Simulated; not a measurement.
System: Sr2HN, space group R-3m.

Symmetry: R-3m, No. 166, trigonal system. The conventional cell has a = 3.793 Å, b = 3.793 Å, c = 19.017 Å, α = 90.00°, β = 90.00°, γ = 120.00°. Sr has 3 N at 2.58 Å and 3 H at 2.84 Å nearest. H has 6 Sr at 2.84 Å nearest. Nearest to N lie 6 Sr at 2.58 Å. Farther neighbours and most contacts between anions are not listed.

```
Sr H N
1.0
     1.89664    1.09503    6.33889
    -1.89664    1.09503    6.33889
     0.00000   -2.19006    6.33889
Sr H N
2 1 1
Direct
  0.76192 0.76192 0.76192
  0.23808 0.23808 0.23808
  0.00000 0.00000 0.00000
  0.50000 0.50000 0.50000
```

Computed with an electronic-structure code: DFT PBEsol, scalar-relativistic, plane waves, PAW. Run with cutoff 420 eV, 9×9×9 k-mesh, Gaussian occupations, smearing width 0.01 eV, band mesh 18×18×18, V/V0 1.03. Semilocal functionals usually give gaps that are too small, and light masses that are too light along with them. Spin–orbit coupling is left out, which can shift and split bands of the heavier elements.

Give the electronic bands at this level of theory.

The 26 valence electrons fill 13 bands exactly, which allows a gap. The path shows an indirect gap of 1.78 eV (valence top between T and H2, conduction bottom at L). The least direct gap is 1.79 eV.

Electronic bands along the path, in eV, zero at the Fermi level of the run; v1 is the highest filled band, c1 the lowest empty one:

```tsv
point	v4	v3	v2	v1	c1	c2	c3	c4
Γ	-4.38	-2.51	-1.16	-1.16	3.43	3.61	3.80	3.80
halfway	-4.52	-2.10	-1.15	-1.15	2.06	3.90	3.90	3.92
T	-4.63	-1.62	-1.13	-1.13	1.18	3.85	3.98	3.98
halfway	-3.99	-1.64	-1.40	-0.98	1.65	2.27	3.12	4.07
H2	-3.31	-1.48	-1.34	-1.01	1.45	1.76	2.95	3.69
jump to H0	-3.31	-1.48	-1.34	-1.01	1.45	1.76	2.95	3.69
halfway	-3.32	-1.68	-1.18	-1.03	1.11	2.19	2.65	4.67
L	-3.46	-1.84	-1.02	-0.95	0.84	1.88	3.78	4.50
halfway	-4.09	-1.83	-1.24	-1.03	2.10	2.27	3.72	4.25
Γ	-4.38	-2.51	-1.16	-1.16	3.43	3.61	3.80	3.80
halfway	-3.97	-1.57	-1.31	-1.03	1.99	2.03	3.12	4.29
S0	-3.29	-1.48	-1.34	-1.03	1.41	1.84	2.90	3.75
jump to S2	-3.29	-1.48	-1.34	-1.03	1.41	1.84	2.90	3.75
halfway	-3.36	-2.00	-1.03	-1.00	1.35	1.70	3.35	3.88
F	-3.35	-2.28	-1.00	-1.00	1.17	1.69	3.68	4.83
halfway	-4.19	-1.61	-1.23	-1.02	1.63	2.57	3.72	4.13
Γ	-4.38	-2.51	-1.16	-1.16	3.43	3.61	3.80	3.80
```

Wall times in the study that this comes from, which may hold more runs than are used here (PBEsol, Sr2HN, 4 atoms, cutoff 420 eV), all on 4 threads of Arm Neoverse V2, shared host:

| run | k-mesh | dense mesh | runs | wall time |
| --- | --- | --- | --- | --- |
| SCF | 6×6×6 | – | 1 | 0.65 s |
| cell relaxation | 9×9×9 | – | 8 | 3.1 to 17 s each |
| SCF, dense-mesh levels and bands, from a saved state | 9×9×9 | 12×12×12 | 1 | 4.3 s |
| SCF and states at listed k-points, from a saved state | 9×9×9 | – | 17 | 1.9 to 5.6 s each |
| SCF, dense-mesh levels and bands, from a saved state | 9×9×9 | 18×18×18 | 5 | 8.7 to 11 s each |

[Launcher and loader lines and one remark on files are left out of these logs.]

[Logs are printed without paths, hosts, clocks, repeated set-up lines and the standing remarks that a program may print on its own settings, such as how far it seeks lower states.]

[Hosts, paths, dates, database ids (printed as entryN), source tags and the programs' standing remarks are cut or masked in the printed files.]
